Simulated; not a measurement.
# Charge state +1 of H_i (4-fold void) in YPO4 (I4_1/amd)

Aim: the structure, spin and electronic states of H_i (4-fold void) in YPO4 (I4_1/amd) with charge +1. The model is a cell of 48 host atoms with 1 H put in.

Method: plane-wave PAW DFT, LDA; relaxation and single points of a defect supercell at fixed charge in a uniform background.

## Step 1: The structure

The cell holds 49 atoms: 8 Y, 8 P, 32 O and 1 H. Its edges and angles: a = 9.052 Å, b = 9.052 Å, c = 9.634 Å, α = 57.9°, β = 57.9°, γ = 64.3°. It derives from YPO4 (space group I4_1/amd). Nearest the centre at fractional (0.839, 0.286, 0.911): H49 at 0.00 Å, O17 at 1.92 Å, O40 at 1.92 Å, O28 at 1.92 Å, O35 at 1.92 Å, Y8 at 2.29 Å, Y1 at 2.29 Å, O44 at 2.73 Å. The cell carries charge +1.

Coordinates:

```xyz
49
Lattice="0.0000 6.8120 5.9613 6.8120 0.0000 5.9613 6.8120 6.8120 0.0000" Properties=species:S:1:pos:R:3 pbc="T T T"
Y     0.0000    0.0000    0.0000
Y     3.4060    3.4060    2.9807
Y     6.8120    6.8120    5.9613
Y    10.2180   10.2180    8.9420
Y    10.2180    6.8120    4.4710
Y     6.8120    3.4060    7.4517
Y     3.4060    6.8120    4.4710
Y     6.8120   10.2180    7.4517
P     6.8120    3.4060    4.4710
P    10.2180    6.8120    7.4517
P     6.8120   10.2180    4.4710
P     3.4060    6.8120    7.4517
P     3.4060    3.4060    0.0000
P     6.8120    6.8120    2.9807
P     3.4060    3.4060    5.9613
P     6.8120    6.8120    8.9420
O     6.8120    5.6115    2.0204
O    10.2180    9.0175    5.0011
O     6.8120    5.6115    7.9817
O     3.4060    9.0175    5.0011
O    11.4185    6.8120    6.4914
O     1.2005    3.4060    3.5107
O     4.6065    6.8120    6.4914
O     8.0125   10.2180    9.4721
O     5.6115    3.4060    3.5107
O     9.0175    6.8120    6.4914
O    12.4235   10.2180    9.4721
O     2.2055    6.8120    6.4914
O    10.2180    4.6065    5.0011
O     6.8120    8.0125    2.0204
O     3.4060    4.6065    5.0011
O     6.8120    8.0125    7.9817
O     9.0175    3.4060    6.9216
O     5.6115    6.8120    3.9409
O     9.0175   10.2180    6.9216
O     5.6115    6.8120    9.9022
O     3.4060    1.2005    2.4506
O     6.8120    4.6065    5.4312
O    10.2180    8.0125    8.4119
O     6.8120   11.4185    5.4312
O     6.8120    2.2055    5.4312
O     3.4060    5.6115    2.4506
O     6.8120    9.0175    5.4312
O    10.2180   12.4235    8.4119
O     8.0125    6.8120    3.9409
O     4.6065    3.4060    6.9216
O     8.0125    6.8120    9.9022
O     4.6065   10.2180    6.9216
H     8.1507   11.9210    6.7065
```

Screening for the image-charge correction: ε∞ = (3.21, 3.21, 3.63), ε0 = (8.66, 8.66, 9.87), from a response run on this crystal (DFPT, PBEsol) at that run's own cell.

The cell's shortest repeat is 9.1 Å.

## Step 2: Geometry, LDA

Random displacements of about 0.05 Å break the site symmetry at the start, so that the relaxation can reach a distorted minimum if there is one. Forces are taken at the zone centre alone. The cell holds 1 electron fewer than the neutral one, with a uniform background that keeps it neutral on the whole.

Input file qp1.relax_smeared/input.yaml:

```yaml
crystal:
  lattice:
    - [0.0, 6.81200322, 5.96132021]
    - [6.81200322, 0.0, 5.96132021]
    - [6.81200322, 6.81200322, 0.0]
  atoms:
    - { symbol: "Y", position: [0.0, 0.0, 0.0] }
    - { symbol: "Y", position: [0.25, 0.25, 0.25] }
    - { symbol: "Y", position: [0.5, 0.5, 0.5] }
    - { symbol: "Y", position: [0.75, 0.75, 0.75] }
    - { symbol: "Y", position: [0.125, 0.625, 0.875] }
    - { symbol: "Y", position: [0.375, 0.875, 0.125] }
    - { symbol: "Y", position: [0.625, 0.125, 0.375] }
    - { symbol: "Y", position: [0.875, 0.375, 0.625] }
    - { symbol: P, position: [0.125, 0.625, 0.375] }
    - { symbol: P, position: [0.375, 0.875, 0.625] }
    - { symbol: P, position: [0.625, 0.125, 0.875] }
    - { symbol: P, position: [0.875, 0.375, 0.125] }
    - { symbol: P, position: [0.0, 0.0, 0.5] }
    - { symbol: P, position: [0.25, 0.25, 0.75] }
    - { symbol: P, position: [0.5, 0.5, 0.0] }
    - { symbol: P, position: [0.75, 0.75, 0.25] }
    - { symbol: O, position: [0.08134623, 0.25757404, 0.74242596] }
    - { symbol: O, position: [0.33134623, 0.50757404, 0.99242596] }
    - { symbol: O, position: [0.58134623, 0.75757404, 0.24242596] }
    - { symbol: O, position: [0.83134623, 0.00757404, 0.49242596] }
    - { symbol: O, position: [0.20634623, 0.88257404, 0.79365377] }
    - { symbol: O, position: [0.45634623, 0.13257404, 0.04365377] }
    - { symbol: O, position: [0.70634623, 0.38257404, 0.29365377] }
    - { symbol: O, position: [0.95634623, 0.63257404, 0.54365377] }
    - { symbol: O, position: [0.13257404, 0.45634623, 0.36742596] }
    - { symbol: O, position: [0.38257404, 0.70634623, 0.61742596] }
    - { symbol: O, position: [0.63257404, 0.95634623, 0.86742596] }
    - { symbol: O, position: [0.88257404, 0.20634623, 0.11742596] }
    - { symbol: O, position: [0.00757404, 0.83134623, 0.66865377] }
    - { symbol: O, position: [0.25757404, 0.08134623, 0.91865377] }
    - { symbol: O, position: [0.50757404, 0.33134623, 0.16865377] }
    - { symbol: O, position: [0.75757404, 0.58134623, 0.41865377] }
    - { symbol: O, position: [0.16865377, 0.99242596, 0.33134623] }
    - { symbol: O, position: [0.41865377, 0.24242596, 0.58134623] }
    - { symbol: O, position: [0.66865377, 0.49242596, 0.83134623] }
    - { symbol: O, position: [0.91865377, 0.74242596, 0.08134623] }
    - { symbol: O, position: [0.04365377, 0.36742596, 0.13257404] }
    - { symbol: O, position: [0.29365377, 0.61742596, 0.38257404] }
    - { symbol: O, position: [0.54365377, 0.86742596, 0.63257404] }
    - { symbol: O, position: [0.79365377, 0.11742596, 0.88257404] }
    - { symbol: O, position: [0.11742596, 0.79365377, 0.20634623] }
    - { symbol: O, position: [0.36742596, 0.04365377, 0.45634623] }
    - { symbol: O, position: [0.61742596, 0.29365377, 0.70634623] }
    - { symbol: O, position: [0.86742596, 0.54365377, 0.95634623] }
    - { symbol: O, position: [0.24242596, 0.41865377, 0.75757404] }
    - { symbol: O, position: [0.49242596, 0.66865377, 0.00757404] }
    - { symbol: O, position: [0.74242596, 0.91865377, 0.25757404] }
    - { symbol: O, position: [0.99242596, 0.16865377, 0.50757404] }
  supercell: [1, 1, 1]
  defects:
    - { interstitial: { symbol: H, position: [0.839241, 0.285759, 0.910759] } }
total_charge: 1
basis:
  ecutwfc: 420
  xc_grid: 2
hamiltonian:
  xc: lda
kpoints:
  mp_grid: { grid: [1, 1, 1] }
scf:
  occupations: { method: fermi_dirac, width: 0.01 }
  max_iter: 60
output:
  forces: true
  charged_corrections: { epsilon: [3.21, 3.21, 3.63], static_epsilon: [8.66, 8.66, 9.87] }
relax:
  f_tol: 0.01
  max_steps: 80
  random_displacement: { amplitude: 0.05, seed: 7 }
checkpoint:
  write: "../qp1.relax_smeared.run"
  compress: false
  write_wavefunctions: true
  write_every: 100000
```

Launch:

```console
> dft run input.yaml --threads 4 --pin off --max-ram 7536MiB --backend cpu --events-out ev --progress --plain --runs-dir out
```

Numbers of over 12 decimals in the logs are rounded to 6 here.

The program printed:

```text
[... repeated set-up lines and file paths are left out, and long positions are rounded to six places ...]
Engine: dft, x86_64-unknown-linux-gnu
Pseudopotentials: kind: paw
Pseudopotential: Y, paw, valence charge 11, recommended cutoff 420 eV (normal), Y.paw
Pseudopotential: P, paw, valence charge 5, recommended cutoff 420 eV (normal), P.paw
Pseudopotential: O, paw, valence charge 6, recommended cutoff 420 eV (normal), O.paw
Pseudopotential: H, paw, valence charge 1, recommended cutoff 420 eV (normal), H.paw
Functional definition: SPW92
  exchange = slater_x
  correlation = pw_c
Crystal: 49 atoms, lattice volume = 553.251 Å³
Basis set: ecut = 420 eV, 10759 PW (Γ), exchange–correlation on 128×128×144 points (8 copies of the dense FFT grid, shifted against one another)
Bands: 209, of which v1, the nominal top of the filled ones, is band 160 counted from 1 (159 counted from 0)
Symmetry: 1 space group operations
k-points: 1
Non-local potential: Y, projectors of the file, l = 0: 3, l = 1: 2, l = 2: 2, l = 3: 1
Non-local potential: P, projectors of the file, l = 0: 2, l = 1: 2, l = 2: 2
Non-local potential: O, projectors of the file, l = 0: 2, l = 1: 2, l = 2: 1
Non-local potential: H, projectors of the file, l = 0: 2, l = 1: 1
PAW form: soft (Blöchl's): semilocal exchange-correlation on the pseudo side does not see the compensation charge
PAW frozen core: Y, regenerated for the run's functional, and the local potential with it (the file was generated under x = pbe(κ = 0.804, μ = 0.219515), c = pbe(β = 0.066725))
PAW frozen core: P, regenerated for the run's functional, and the local potential with it (the file was generated under x = pbe(κ = 0.804, μ = 0.219515), c = pbe(β = 0.066725))
PAW frozen core: O, regenerated for the run's functional, and the local potential with it (the file was generated under x = pbe(κ = 0.804, μ = 0.219515), c = pbe(β = 0.066725))
PAW one-centre angular grid: Y, 590 points (default); XC on 64 Gauss nodes
PAW one-centre angular grid: P, 110 points (default); XC on 64 Gauss nodes
PAW one-centre angular grid: O, 110 points (default); XC on 64 Gauss nodes
PAW one-centre angular grid: H, 110 points (default); XC on 64 Gauss nodes
Initial density: superposition of atomic densities (neutral atoms scaled as one to the charged cell's electrons: chi_scale 0, normalization atom), corrected by the library's trained network
Initial wavefunctions: pseudopotential atomic-orbital guess
Functional: x = slater, c = lda
SCF iter   1: F=—  HF=-53631.987124 eV  |F-HF|=—  |Δ(HF+E_count)|=         —  Δρ=1.60e-2  dr2=1.99e0  ethr=1.77e-3  ⟨swp⟩=8.0  Hψ=959  notcnv=0  defer=37
preconditioner: auto → Resta (q_TF=auto, 2.490 Å⁻¹)  ε∞=3.7  [insulator: Δε(μ)=2.852 eV  Ē_g=16.681 eV  σ=0.010 eV  W_gap=1.00  n_scr=152 (ndim 8)  ℏωp=27.5 eV  f_vac=0.028  D(μ)=0.00/eV (n_scr^D=0)  ε∞_Penn≈3.7]
SCF iter   2: F=—  HF=-53631.444070 eV  |F-HF|=—  |Δ(HF+E_count)|=   5.43e-1  Δρ=6.75e-3  dr2=3.42e-1  ethr=6.23e-4  ⟨swp⟩=3.0  Hψ=298  notcnv=0  defer=42
SCF iter   3: F=—  HF=-53631.335281 eV  |F-HF|=—  |Δ(HF+E_count)|=   1.09e-1  Δρ=2.84e-3  dr2=4.91e-2  ethr=1.07e-4  ⟨swp⟩=4.0  Hψ=278  notcnv=0  defer=42
SCF iter   4: F=—  HF=-53631.320650 eV  |F-HF|=—  |Δ(HF+E_count)|=   1.46e-2  Δρ=1.00e-3  dr2=4.58e-3  ethr=1.53e-5  ⟨swp⟩=3.0  Hψ=300  notcnv=0  defer=42
SCF iter   5: F=—  HF=-53631.319748 eV  |F-HF|=—  |Δ(HF+E_count)|=   9.02e-4  Δρ=6.74e-4  dr2=2.13e-3  ethr=1.43e-6  ⟨swp⟩=2.0  Hψ=326  notcnv=0  defer=42
SCF iter   6: F=—  HF=-53631.320501 eV  |F-HF|=—  |Δ(HF+E_count)|=   7.53e-4  Δρ=1.37e-4  dr2=8.89e-5  ethr=6.66e-7  ⟨swp⟩=2.0  Hψ=330  notcnv=0  defer=42
SCF iter   7: F=—  HF=-53631.320493 eV  |F-HF|=—  |Δ(HF+E_count)|=   7.62e-6  Δρ=6.46e-5  dr2=1.94e-5  ethr=2.78e-8  ⟨swp⟩=2.0  Hψ=287  notcnv=0  defer=42
SCF iter   8: F=-53631.320489 eV  HF=-53631.320490 eV  |F-HF|=1.10e-6  |Δ(HF+E_count)|=   3.37e-6  Δρ=1.99e-5  dr2=2.09e-6  ethr=7.81e-10  ⟨swp⟩=3.0  Hψ=761  notcnv=0
SCF 1 converged in 8 iterations: F = -53631.320489 eV  dr2 = 2.09e-6
  greatest PAW one-centre occupation: 0.993 electrons in one spin orbital (limit 2), on the Y atom at site 4 (counted from 0), in its partial waves of l = 0
relax step   1: F+E_penalty+E_count = -53631.32048891 eV  Δ(F+E_penalty+E_count) = +0.000e0 eV  max|allowed force component| = 4.719e0 eV/Å  Δτ_max = 0.0000 Å  (8 SCF iters, dr2 threshold 2.50e-6 eV, accepted)
[... the SCF cycles and remarks between the steps are left out from here to the last step ...]
relax step   2: F+E_penalty+E_count = -53633.38139966 eV  Δ(F+E_penalty+E_count) = -2.061e0 eV  max|allowed force component| = 2.897e0 eV/Å  Δτ_max = 0.1979 Å  (6 SCF iters, dr2 threshold 1.00e-4 eV, accepted)
relax step   3: F+E_penalty+E_count = -53634.61008303 eV  Δ(F+E_penalty+E_count) = -1.229e0 eV  max|allowed force component| = 1.566e0 eV/Å  Δτ_max = 0.1959 Å  (6 SCF iters, dr2 threshold 1.00e-4 eV, accepted)
relax step   4: F+E_penalty+E_count = -53635.32498224 eV  Δ(F+E_penalty+E_count) = -7.149e-1 eV  max|allowed force component| = 1.205e0 eV/Å  Δτ_max = 0.1951 Å  (6 SCF iters, dr2 threshold 1.00e-4 eV, accepted)
relax step   5: F+E_penalty+E_count = -53635.69535522 eV  Δ(F+E_penalty+E_count) = -3.704e-1 eV  max|allowed force component| = 8.834e-1 eV/Å  Δτ_max = 0.1951 Å  (6 SCF iters, dr2 threshold 1.00e-4 eV, accepted)
relax step   6: F+E_penalty+E_count = -53635.87186400 eV  Δ(F+E_penalty+E_count) = -1.765e-1 eV  max|allowed force component| = 5.250e-1 eV/Å  Δτ_max = 0.2000 Å  (6 SCF iters, dr2 threshold 1.00e-4 eV, accepted)
relax step   7: F+E_penalty+E_count = -53635.92887205 eV  Δ(F+E_penalty+E_count) = -5.701e-2 eV  max|allowed force component| = 3.115e-1 eV/Å  Δτ_max = 0.0765 Å  (5 SCF iters, dr2 threshold 9.73e-5 eV, accepted)
relax step   8: F+E_penalty+E_count = -53635.93694776 eV  Δ(F+E_penalty+E_count) = -8.076e-3 eV  max|allowed force component| = 2.392e-1 eV/Å  Δτ_max = 0.0395 Å  (4 SCF iters, dr2 threshold 3.42e-5 eV, accepted)
relax step   9: F+E_penalty+E_count = -53635.93618198 eV  Δ(F+E_penalty+E_count) = +7.658e-4 eV  max|allowed force component| = 3.350e-1 eV/Å  Δτ_max = 0.0215 Å  (4 SCF iters, dr2 threshold 2.02e-5 eV, rejected (line search))
relax step  10: F+E_penalty+E_count = -53635.93950030 eV  Δ(F+E_penalty+E_count) = -2.553e-3 eV  max|allowed force component| = 7.607e-2 eV/Å  Δτ_max = 0.0108 Å  (6 SCF iters, accepted)
relax step  11: F+E_penalty+E_count = -53635.94010274 eV  Δ(F+E_penalty+E_count) = -6.024e-4 eV  max|allowed force component| = 1.843e-2 eV/Å  Δτ_max = 0.0076 Å  (5 SCF iters, dr2 threshold 5.85e-7 eV, accepted)
relax step  12: F+E_penalty+E_count = -53635.94015820 eV  Δ(F+E_penalty+E_count) = -5.546e-5 eV  max|allowed force component| = 1.328e-2 eV/Å  Δτ_max = 0.0063 Å  (5 SCF iters, accepted)
SCF iter   1: F=—  HF=-53635.938966 eV  |F-HF|=—  |Δ(HF+E_count)|=         —  Δρ=1.12e-4  dr2=3.20e-5  ethr=6.98e-8  ⟨swp⟩=5.0  Hψ=534  notcnv=0  defer=43
SCF iter   2: F=—  HF=-53635.940182 eV  |F-HF|=—  |Δ(HF+E_count)|=   1.22e-3  Δρ=5.95e-5  dr2=8.90e-6  ethr=1.00e-8  ⟨swp⟩=2.0  Hψ=243  notcnv=0  defer=43
SCF iter   3: F=—  HF=-53635.940180 eV  |F-HF|=—  |Δ(HF+E_count)|=   2.21e-6  Δρ=1.81e-5  dr2=1.34e-6  ethr=2.78e-9  ⟨swp⟩=2.0  Hψ=262  notcnv=0  defer=43
SCF iter   4: F=-53635.940179 eV  HF=-53635.940179 eV  |F-HF|=1.43e-8  |Δ(HF+E_count)|=   3.22e-7  Δρ=3.51e-6  dr2=5.46e-8  ethr=3.13e-11  ⟨swp⟩=4.0  Hψ=878  notcnv=0
SCF 13 converged in 4 iterations: F = -53635.940179 eV  dr2 = 5.46e-8
relax step  13: F+E_penalty+E_count = -53635.94017942 eV  Δ(F+E_penalty+E_count) = -2.122e-5 eV  max|allowed force component| = 3.095e-3 eV/Å  Δτ_max = 0.0013 Å  (4 SCF iters, accepted)
NSCF: frozen V_eff on 1 k-points
the band table was solved once a step of the walk had ended and its energy, with any forces and stress, was formed, with the checks that follow a solve (982 applications of the Hamiltonian). They found nothing against the state; [...]
SCF converged after 4 iterations
Free energy (F): -53635.940179 eV
Harris-Foulkes:  -53635.940179 eV  (|F-HF|=1.43e-8)
Internal energy: -53635.940179 eV  (E = F + TS)
E sigma→0 (E₀):  -53635.940179 eV
Fermi energy:    9.854039 eV
--- Per-component energies (eV) ---
  E_band       = -1132.368645
  E_kinetic    = 8756.759943
  E_local      = -16666.197098  (includes V_loc(G=0)·N_el)
  E_nonlocal   = 2283.960782
  E_hartree    = 5664.470416
  E_xc         = -4226.330772
  E_vxc        = -5115.822253  (∫ρ·V_xc dr)
  E_paw        = -30843.272491  (= ΣΔE_a)
  E_vpaw       = -1720.092507  (= ΣTr[D̂ρ^β])
  E_aug_tail   = 0.081271  (compensation charges beyond the density's cutoff)
  E_ewald      = -18612.089216
  E_core_change = 6.676986  (= ΣΔE_core)
  E_smearing   = -0.000000  (= −TS)
  E_closure    = -0.000000  (closes the sum)
  E_deformation_potential = 16.977077  (in the stress; not in F)
  Σ components = -53635.940179   (vs F -53635.940179, Δ=0.00e0)
--- Forces (eV/Å), atoms counted from 1 ---
  atom   1  Y      0.00041172    -0.00164864    -0.00023533
  atom   2  Y     -0.00171870     0.00119070     0.00011084
  [... 5 atoms left out ...]
  atom   8  Y     -0.00272133    -0.00025008    -0.00158025
  [... 3 atoms left out ...]
  atom  12  P     -0.00040834    -0.00053522     0.00006790
  [... 4 atoms left out ...]
  atom  17  O     -0.00105553    -0.00020118     0.00118576
  [... 10 atoms left out ...]
  atom  28  O     -0.00183128    -0.00246501     0.00088864
  [... 2 atoms left out ...]
  atom  31  O      0.00015506     0.00012515     0.00034799
  [... 3 atoms left out ...]
  atom  35  O      0.00163767     0.00252154     0.00049257
  [... 4 atoms left out ...]
  atom  40  O      0.00031959    -0.00134868     0.00039081
  [... 3 atoms left out ...]
  atom  44  O      0.00061459    -0.00023254    -0.00114970
  [... 4 atoms left out ...]
  atom  49  H      0.00008327     0.00276103    -0.00035406
  max |Σ_I F_I| component: 1.30e-4 eV/Å
--- Charged-cell corrections in eV (Makov–Payne, q = +1.000 e, ε = [8.660, 8.660, 9.870]) ---
  F (periodic)     = -53635.940179  (uncorrected; the corrections below are reported, never added to it)
  E_corr1          = +0.280005  (monopole, q²α_M/2ε̄L, of the cell on which ε is isotropic)
  F Makov-Payne    = -53635.660174  (F + E_corr1; no measured alignment; for a localised charge, not one spread in a band: unchecked)
  no potential alignment in this run, which stands beside a crystal: run the host's input off dft write-host-input, and read the two finished runs by dft place-levels (neither reads a slab, a wire or a sheet, whose cell leaves a vacuum)
--- Band table (eV) ---
  k-point 0: bands = ["-32.5951", "-32.5069", "-32.4872", "-32.4407", [... 201 left out ...] "16.5965", "16.6733", "16.7260", "16.7489"]
--- Relaxed structure (13 steps of the walk, 12 accepted, 0 SCFs on fresh bases) ---
  F+E_penalty+E_count = -53635.94017942 eV   max|allowed force component| = 3.095e-3 eV/Å
  atoms:
    - { symbol: Y, position: [0.007399, -0.010988, -0.004105] }
    - { symbol: Y, position: [0.250059, 0.248347, 0.248576] }
    [... 5 atoms left out ...]
    - { symbol: Y, position: [0.877592, 0.372742, 0.620327] }
    [... 3 atoms left out ...]
    - { symbol: P, position: [0.867668, 0.393011, 0.121687] }
    [... 4 atoms left out ...]
    - { symbol: O, position: [0.083174, 0.251905, 0.739775] }
    [... 10 atoms left out ...]
    - { symbol: O, position: [0.858099, 0.246409, 0.078266] }
    [... 2 atoms left out ...]
    - { symbol: O, position: [0.495665, 0.336170, 0.181302] }
    [... 3 atoms left out ...]
    - { symbol: O, position: [0.687341, 0.467377, 0.856793] }
    [... 4 atoms left out ...]
    - { symbol: O, position: [0.798299, 0.112797, 0.879501] }
    [... 3 atoms left out ...]
    - { symbol: O, position: [0.855403, 0.566291, 0.962319] }
    [... 4 atoms left out ...]
    - { symbol: H, position: [0.798354, 0.321580, 0.986519] }
```

Elapsed: 19 s, on 4 threads of Intel Xeon Platinum 8559C (Emerald Rapids), shared host; peak memory 0.83 GiB.

Step by step:

| step | energy less that of the first step (eV) | largest force component (eV/Å) |
| --- | --- | --- |
| 1 | 0.0000 | 4.7188 |
| 2 | -2.0609 | 2.8968 |
| 3 | -3.2896 | 1.5657 |
| 4 | -4.0045 | 1.2048 |
| 5 | -4.3749 | 0.8834 |
| 6 | -4.5514 | 0.5250 |
| 7 | -4.6084 | 0.3115 |
| 8 | -4.6165 | 0.2392 |
| 9 | -4.6157 | 0.3350 |
| 10 | -4.6190 | 0.0761 |
| 11 | -4.6196 | 0.0184 |
| 12 | -4.6197 | 0.0133 |
| 13 | -4.6197 | 0.0031 |

Relaxation step 9 was tried and not accepted.

The atoms that moved most (Å, from the sites as typed, ahead of the random displacement, the mean shift of all atoms taken out):

| atom | dx | dy | dz | length |
| --- | --- | --- | --- | --- |
| H49 | 0.756 | 0.244 | -0.027 | 0.795 |
| O28 | 0.002 | -0.427 | 0.096 | 0.437 |
| O35 | -0.001 | 0.307 | -0.035 | 0.309 |
| O44 | 0.191 | -0.034 | 0.066 | 0.205 |
| O37 | -0.130 | -0.035 | -0.048 | 0.143 |
| P12 | 0.096 | -0.066 | 0.067 | 0.134 |
| O31 | 0.115 | 0.012 | -0.039 | 0.122 |
| O18 | -0.117 | 0.012 | 0.029 | 0.121 |

The largest force component ends at 0.0031 eV/Å, within the tolerance of 0.01 eV/Å. The energy fell by 4.62 eV, counted from the randomly displaced start.

Neighbours of H49 at the end:

| atom | distance (Å) |
| --- | --- |
| O28 | 1.042 |
| O35 | 1.657 |
| P12 | 2.151 |
| O31 | 2.350 |
| O44 | 2.354 |
| P15 | 2.442 |
| O17 | 2.522 |
| O40 | 2.590 |

Among the atoms that came to bonding distance: O28–H49 1.04 Å (from 1.92).

[end of part 1 of 2]

[Logs are printed without paths, hosts, clocks, repeated set-up lines and the standing remarks that a program may print on its own settings, such as how far it seeks lower states.]

[Hosts, paths, dates, database ids (printed as entryN), source tags and the programs' standing remarks are cut or masked in the printed files.]

[A defect's name tells the site on which it was built; relaxed atoms can leave that site.]

[For some hosts the program warned that the k-mesh of the response run may be too coarse for force constants and the static dielectric constant; such warnings are not shown here.]
